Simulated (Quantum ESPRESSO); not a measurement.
# HfS2 (P-3m1): modes at Γ and the response to a field, part 2 of 3

Which modes does HfS2 (P-3m1) have at the zone centre?

Quantum ESPRESSO 7.5; DFT LDA, scalar-relativistic, plane waves, PseudoDojo norm-conserving pseudopotentials.

So far. Step 2 (A first look): A gap of 1.1 eV opens on this mesh, so the crystal is taken as an insulator; the start stands at -4.5 GPa. Step 4 (Self-consistent run for the response): The cell stands at -0.0077 GPa, close enough for phonons. The relaxed cell has a = 3.549, c = 5.675 Å (conventional setting).

## Step 5: Zone-centre response

At q = 0 one unit cell holds all displacements; symmetry groups them into irreducible representations that are solved one by one. The response to a field gives ε∞ and the Born charges, which polar modes need.

ph.in

```
phonons
 &inputph
    prefix='x',
    outdir='./tmp',
    fildyn='g.dyn',
    tr2_ph=1.0d-18,
    epsil=.true.,
 /
0.000000000000 0.000000000000 0.000000000000
```

Run with:

```console
> OMP_NUM_THREADS=1 mpirun -n 4 ph.x -nk 4 -in ph.in > ph.out
```

What it wrote:

```text
[banners, grids, parts of the stress and lines that vanish by symmetry left out]
[banner, memory and clock lines left out]
Program PHONON v.7.5

     ./tmp/x.save/

     IMPORTANT: XC functional enforced from input :
     Exchange-correlation= PW
                           (   1   4   0   0   0   0   0)
     Any further DFT definition will be discarded
     Please, verify this is what you really want

     G-vector sticks info

     Reading collected, re-writing distributed wavefunctions in ./tmp/

     Number and degeneracy of irreps per q-point
       N         xq(1)         xq(2)         xq(3)   N irreps
       1   0.000000000   0.000000000   0.000000000       6
        1   2   1   1   2   2

     Calculation of q =    0.0000000   0.0000000   0.0000000

     phonons

     bravais-lattice index     =            4
     lattice parameter (alat)  =       6.7076  a.u.
     unit-cell volume          =     417.8778 (a.u.)^3
     number of atoms/cell      =            3
     number of atomic types    =            2
     kinetic-energy cut-off    =      58.0000  Ry
     charge density cut-off    =     232.0000  Ry
     convergence threshold     =      1.0E-18
     beta                      =       0.7000
     number of iterations used =            4
     Exchange-correlation= PW
                           (   1   4   0   0   0   0   0)

     celldm(1)=    6.70758  celldm(2)=    0.00000  celldm(3)=    1.59890
     celldm(4)=    0.00000  celldm(5)=    0.00000  celldm(6)=    0.00000

     crystal axes: (cart. coord. in units of alat)
               a(1) = (  1.0000  0.0000  0.0000 )
               a(2) = ( -0.5000  0.8660  0.0000 )
               a(3) = (  0.0000  0.0000  1.5989 )

     reciprocal axes: (cart. coord. in units 2 pi/alat)
               b(1) = (  1.0000  0.5774 -0.0000 )
               b(2) = (  0.0000  1.1547  0.0000 )
               b(3) = (  0.0000 -0.0000  0.6254 )

     Atoms inside the unit cell:

     Cartesian axes

     site n.  atom      mass           positions (alat units)
        1  Hf    178.4900   tau(    1) = (    0.00000    0.00000    0.00000  )
        2  S      32.0600   tau(    2) = (    0.50000    0.28868    1.19277  )
        3  S      32.0600   tau(    3) = (   -0.00000    0.57735    0.40613  )

     Computing dynamical matrix for
                    q = (   0.0000000   0.0000000   0.0000000 )

     13 Sym.Ops. (with q -> -q+G )

     G cutoff =  264.3990  (  24915 G-vectors)     FFT grid: ( 36, 36, 54)
     number of k points=    43
                       cart. coord. in units 2pi/alat
        k(    1) = (   0.0000000   0.0000000   0.0000000), wk =   0.0061728
        k(    2) = (   0.0000000   0.0000000   0.1563575), wk =   0.0123457
        k(    3) = (   0.0000000   0.0000000  -0.3127150), wk =   0.0061728
        [... further k-points left out ...]

     PseudoPot. # 1 for Hf read from file:
     ./pseudo/Hf.upf
     Pseudo is Norm-conserving + core correction, Zval = 12.0
     Using radial grid of 1618 points,  8 beta functions with:
                l(1) =   0
                l(2) =   0
                l(3) =   1
                l(4) =   1
                l(5) =   2
                l(6) =   2
                l(7) =   3
                l(8) =   3

     PseudoPot. # 2 for S  read from file:
     ./pseudo/S.upf
     Pseudo is Norm-conserving + core correction, Zval =  6.0
     Using radial grid of 1132 points,  6 beta functions with:
                l(1) =   0
                l(2) =   0
                l(3) =   1
                l(4) =   1
                l(5) =   2
                l(6) =   2

     Mode symmetry, D_3d (-3m)  point group:

     Electric field:
     Dielectric constant
     Born effective charges as d Force / d E

     Atomic displacements:
     There are    6 irreducible representations

     Representation     1      1 modes -  To be done

     Representation     2      2 modes -  To be done

     Representation     3      1 modes -  To be done

     Representation     4      1 modes -  To be done

     Representation     5      2 modes -  To be done

     Representation     6      2 modes -  To be done

     Alpha used in Ewald sum =   2.2000

     Electric Fields Calculation

      iter #   1   av.it.:  10.0
      thresh= 1.000E-02 alpha_mix =  0.700 |ddv_scf|^2 =  6.509E-06

      iter #   2   av.it.:  15.7
      thresh= 2.551E-04 alpha_mix =  0.700 |ddv_scf|^2 =  1.371E-05

      iter #   3   av.it.:  12.9
      thresh= 3.703E-04 alpha_mix =  0.700 |ddv_scf|^2 =  1.885E-08

      iter #   4   av.it.:  16.7
      thresh= 1.373E-05 alpha_mix =  0.700 |ddv_scf|^2 =  3.765E-10

      iter #   5   av.it.:  16.5
      thresh= 1.940E-06 alpha_mix =  0.700 |ddv_scf|^2 =  1.209E-11

      iter #   6   av.it.:  16.7
      thresh= 3.478E-07 alpha_mix =  0.700 |ddv_scf|^2 =  5.185E-13

      iter #   7   av.it.:  15.5
      thresh= 7.201E-08 alpha_mix =  0.700 |ddv_scf|^2 =  2.803E-14

      iter #   8   av.it.:  15.9
      thresh= 1.674E-08 alpha_mix =  0.700 |ddv_scf|^2 =  2.475E-16

      iter #   9   av.it.:  17.1
      thresh= 1.573E-09 alpha_mix =  0.700 |ddv_scf|^2 =  1.478E-17

      iter #  10   av.it.:  17.0
      thresh= 3.845E-10 alpha_mix =  0.700 |ddv_scf|^2 =  8.740E-19

     End of electric fields calculation

          Dielectric constant in cartesian axis

          (      12.752921384       0.000000000       0.000000000 )
          (      -0.000000000      12.752921384       0.000000000 )
          (      -0.000000000      -0.000000000       6.742805765 )

          Effective charges (d Force / dE) in cartesian axis without acoustic sum rule applied (asr)

           atom    1  Hf    Mean Z*:        5.41177
      Ex  (        7.04200       -0.00000        0.00000 )
      Ey  (       -0.00000        7.04200       -0.00000 )
      Ez  (        0.00000        0.00000        2.15132 )
           atom    2  S     Mean Z*:       -2.74071
      Ex  (       -3.57069        0.00000       -0.00000 )
      Ey  (        0.00000       -3.57069       -0.00000 )
      Ez  (        0.00000        0.00000       -1.08074 )
           atom    3  S     Mean Z*:       -2.74071
      Ex  (       -3.57069        0.00000        0.00000 )
      Ey  (       -0.00000       -3.57069       -0.00000 )
      Ez  (        0.00000        0.00000       -1.08074 )

          Effective charges Sum: Mean:       -0.06964
             -0.09938        0.00000        0.00000
              0.00000       -0.09938        0.00000
             -0.00000       -0.00000       -0.01017

          Effective charges (d Force / dE) in cartesian axis with asr applied:
           atom    1  Hf    Mean Z*:        5.43499
      E*x (        7.07512       -0.00000        0.00000 )
      E*y (       -0.00000        7.07512        0.00000 )
      E*z (       -0.00000       -0.00000        2.15471 )
           atom    2  S     Mean Z*:       -2.71749
      E*x (       -3.53756        0.00000       -0.00000 )
      E*y (        0.00000       -3.53756       -0.00000 )
      E*z (        0.00000        0.00000       -1.07736 )
           atom    3  S     Mean Z*:       -2.71749
      E*x (       -3.53756       -0.00000        0.00000 )
      E*y (       -0.00000       -3.53756        0.00000 )
      E*z (        0.00000       -0.00000       -1.07736 )

     Representation #   1 mode #   1

     Self-consistent Calculation

      iter #   1   av.it.:   9.3
      thresh= 1.000E-02 alpha_mix =  0.700 |ddv_scf|^2 =  4.327E-05

      iter #   2   av.it.:  14.8
      thresh= 6.578E-04 alpha_mix =  0.700 |ddv_scf|^2 =  1.550E-04

      iter #   3   av.it.:  13.6
      thresh= 1.245E-03 alpha_mix =  0.700 |ddv_scf|^2 =  3.136E-07

      iter #   4   av.it.:  14.6
      thresh= 5.600E-05 alpha_mix =  0.700 |ddv_scf|^2 =  9.556E-10

[...]
End of self-consistent calculation

     Convergence has been achieved

     Representation #   2 modes #   2   3

     Self-consistent Calculation

[...]
End of self-consistent calculation

     Convergence has been achieved

     Representation #   3 mode #   4

     Self-consistent Calculation

[...]
End of self-consistent calculation

     Convergence has been achieved

     Representation #   4 mode #   5

     Self-consistent Calculation

[...]
End of self-consistent calculation

     Convergence has been achieved

     Representation #   5 modes #   6   7

     Self-consistent Calculation

[...]
End of self-consistent calculation

     Convergence has been achieved

     Representation #   6 modes #   8   9

     Self-consistent Calculation

[...]
iter #   2   av.it.:  16.3
      thresh= 1.187E-04 alpha_mix =  0.700 |ddv_scf|^2 =  1.428E-07

      iter #   3   av.it.:  16.5
      thresh= 3.779E-05 alpha_mix =  0.700 |ddv_scf|^2 =  1.015E-09

      iter #   4   av.it.:  16.5
      thresh= 3.186E-06 alpha_mix =  0.700 |ddv_scf|^2 =  2.894E-11

      iter #   5   av.it.:  16.5
      thresh= 5.379E-07 alpha_mix =  0.700 |ddv_scf|^2 =  1.516E-13

      iter #   6   av.it.:  16.5
      thresh= 3.893E-08 alpha_mix =  0.700 |ddv_scf|^2 =  8.791E-16

      iter #   7   av.it.:  16.2
      thresh= 2.965E-09 alpha_mix =  0.700 |ddv_scf|^2 =  2.648E-17

      iter #   8   av.it.:  16.3
      thresh= 5.146E-10 alpha_mix =  0.700 |ddv_scf|^2 =  4.197E-19

     End of self-consistent calculation

     Convergence has been achieved

     Number of q in the star =    1
     List of q in the star:
          1   0.000000000   0.000000000   0.000000000

          Dielectric constant in cartesian axis

          (      12.752921384       0.000000000       0.000000000 )
          (      -0.000000000      12.752921384       0.000000000 )
          (      -0.000000000      -0.000000000       6.742805765 )

          Effective charges (d Force / dE) in cartesian axis without acoustic sum rule applied (asr)

           atom    1  Hf    Mean Z*:        5.41177
      Ex  (        7.04200       -0.00000        0.00000 )
      Ey  (       -0.00000        7.04200       -0.00000 )
      Ez  (        0.00000        0.00000        2.15132 )
           atom    2  S     Mean Z*:       -2.74071
      Ex  (       -3.57069        0.00000       -0.00000 )
      Ey  (        0.00000       -3.57069       -0.00000 )
      Ez  (        0.00000        0.00000       -1.08074 )
           atom    3  S     Mean Z*:       -2.74071
      Ex  (       -3.57069        0.00000        0.00000 )
      Ey  (       -0.00000       -3.57069       -0.00000 )
      Ez  (        0.00000        0.00000       -1.08074 )

          Effective charges Sum: Mean:       -0.06964
             -0.09938        0.00000        0.00000
              0.00000       -0.09938        0.00000
             -0.00000       -0.00000       -0.01017

          Effective charges (d Force / dE) in cartesian axis with asr applied:
           atom    1  Hf    Mean Z*:        5.43499
      E*x (        7.07512       -0.00000        0.00000 )
      E*y (       -0.00000        7.07512        0.00000 )
      E*z (       -0.00000       -0.00000        2.15471 )
           atom    2  S     Mean Z*:       -2.71749
      E*x (       -3.53756        0.00000       -0.00000 )
      E*y (        0.00000       -3.53756       -0.00000 )
      E*z (        0.00000        0.00000       -1.07736 )
           atom    3  S     Mean Z*:       -2.71749
      E*x (       -3.53756       -0.00000        0.00000 )
      E*y (       -0.00000       -3.53756        0.00000 )
      E*z (        0.00000       -0.00000       -1.07736 )

     Diagonalizing the dynamical matrix

     q = (    0.000000000   0.000000000   0.000000000 )

 **************************************************************************
     freq (    1) =       0.014039 [THz] =       0.468294 [cm-1]
     freq (    2) =       0.019633 [THz] =       0.654888 [cm-1]
     freq (    3) =       0.019633 [THz] =       0.654888 [cm-1]
     freq (    4) =       4.637090 [THz] =     154.676683 [cm-1]
     freq (    5) =       4.637090 [THz] =     154.676683 [cm-1]
     freq (    6) =       7.945656 [THz] =     265.038564 [cm-1]
     freq (    7) =       7.945656 [THz] =     265.038564 [cm-1]
     freq (    8) =       9.252201 [THz] =     308.620195 [cm-1]
     freq (    9) =      10.036733 [THz] =     334.789382 [cm-1]
 **************************************************************************

     Mode symmetry, D_3d (-3m)  point group:

     freq (   1-   1) =          0.5  [cm-1]   --> A_2u L_2'       I
     freq (   2-   3) =          0.7  [cm-1]   --> E_u  L_3'       I
     freq (   4-   5) =        154.7  [cm-1]   --> E_u  L_3'       I
     freq (   6-   7) =        265.0  [cm-1]   --> E_g  L_3        R
     freq (   8-   8) =        308.6  [cm-1]   --> A_2u L_2'       I
     freq (   9-   9) =        334.8  [cm-1]   --> A_1g L_1        R
```

Elapsed: 6.6 min, on 4 MPI ranks of Arm Neoverse V1, shared host.

This step gave:

```yaml
miss_of_the_charge_sum_rule: 0.09938 e
largest_acoustic_frequency_at_the_zone_centre_before_the_sum_rule: 0.65 cm⁻¹
highest_optical_zone_centre_mode_no_lo_to_term: 334.8 cm⁻¹
lowest_optical_zone_centre_mode: 154.7 cm⁻¹
mean_high_frequency_dielectric_constant: 10.75
largest_born_charge_in_size_third_of_the_trace: 5.412 e
```

Born charge (rows field, columns displacement), before the sum rule (e), principal values of the symmetric part by kind of site:

```
atom  atoms with these values    low  middle   high   mean
 Hf1                        1   2.15    7.04   7.04   5.41
  S2                        2  -3.57   -3.57  -1.08  -2.74
```

In full for Hf1:

```
7.04 0.00 0.00
0.00 7.04 0.00
0.00 0.00 2.15
```

High-frequency dielectric tensor:

```
12.75  0.00  0.00
 0.00 12.75  0.00
 0.00  0.00  6.74
```

The acoustic modes at Γ come out as far as 0.7 cm⁻¹ from zero, where they should vanish, a small numerical error; the Born charges miss their sum rule by 0.099 e, too much: mesh or cutoff is short for the field response.

## Step 6: Modes with the sum rule

A rigid shift of the crystal must cost nothing, but grids and finite bases break this; the acoustic sum rule is imposed before the matrix is diagonalised again. With Born charges the intensities follow, and the static dielectric tensor.

dynmat.in

```
 &input
    fildyn='g.dyn',
    asr='crystal',
    fileig='dynmat.eig',
    lperm=.true.,
 /
```

Run with:

```console
> dynmat.x -in dynmat.in > dynmat.out
```

What it wrote:

```text
[banner, memory and clock lines left out]
Program DYNMAT v.7.5

     Reading Dynamical Matrix from file g.dyn
     ...Force constants read
     ...epsilon and Z* read
     Acoustic Sum Rule: || Z*(ASR) - Z*(orig)|| =    8.135535E-02
     Acoustic Sum Rule: ||dyn(ASR) - dyn(orig)||=    7.745715E-06
     A direction for q was not specified:TO-LO splitting will be absent

     Polarizability (A^3 units)
     multiply by 0.235302 for Clausius-Mossotti correction
        57.914681   -0.000000   -0.000000
         0.000000   57.914681   -0.000000
         0.000000    0.000000   28.298731

     IR activities are in (D/A)^2/amu units

# mode   [cm-1]    [THz]      IR
    1     -0.00   -0.0000    0.0000
    2      0.00    0.0000    0.0000
    3      0.00    0.0000    0.0000
    4    154.68    4.6372   24.4815
    5    154.68    4.6372   24.4815
    6    265.04    7.9457    0.0000
    7    265.04    7.9457    0.0000
    8    308.62    9.2522    2.2706
    9    334.79   10.0367    0.0000

Electronic dielectric permittivity tensor (relative, adimensional)
        12.752921   -0.000000   -0.000000
         0.000000   12.752921   -0.000000
         0.000000    0.000000    6.742806

 ... with zone-center polar mode contributions
        47.996258    0.000000   -0.000000
         0.000000   47.996258    0.000000
        -0.000000    0.000000    7.563910

[end of the log left out, with the tail of the file of modes that dynmat.x writes under the same name]
```

It took 0.45 s on 1 thread.

Read from the output:

- mean static dielectric constant: 34.52

Unit eigenvectors of the mass-weighted matrix after the sum rule; no LO-TO term. The modes at Γ (shares of kinetic energy by element, %):

```csv
mode,frequency (cm⁻¹),symmetry,Hf %,S %
1,0.0,acoustic,74,26
2,0.0,acoustic,74,26
3,0.0,acoustic,74,26
4,154.7,Eu,26,74
5,154.7,Eu,26,74
6,265.0,Eg,0,100
7,265.0,Eg,0,100
8,308.6,A2u,26,74
9,334.8,A1g,0,100
```

Displacements in mode 4 (154.7 cm⁻¹), the largest set to 1:
```
Hf1 -0.36  0.04  0.00
S2   1.00 -0.12  0.00
S3   1.00 -0.12  0.00
```

Displacements in mode 6 (265.0 cm⁻¹), the largest set to 1:
```
Hf1  0.00  0.00  0.00
S2   1.00 -0.03  0.00
S3  -1.00  0.03  0.00
```

Degenerate modes summed, no LO-TO term. Lines of the infrared spectrum (strongest = 100):

```
position (cm⁻¹)  lines merged  label  IR intensity, relative
            155             2     Eu                     100
            265             2     Eg                     0.0
            309             1    A2u                     4.6
            335             1    A1g                     0.0
```

Static dielectric tensor (ions relaxed, fixed cell):

```
48.00  0.00  0.00
 0.00 48.00  0.00
 0.00  0.00  7.56
```

The rule moves no optical mode by more than 0.1 cm⁻¹.

[end of part 2 of 3]

[Host names and launcher messages were left out of these logs when they were recorded.]

[Logs are printed without paths, hosts, clocks, repeated set-up lines and the standing remarks that a program may print on its own settings, such as how far it seeks lower states.]

[Hosts, paths, dates, database ids (printed as entryN), source tags and the programs' standing remarks are cut or masked in the printed files.]
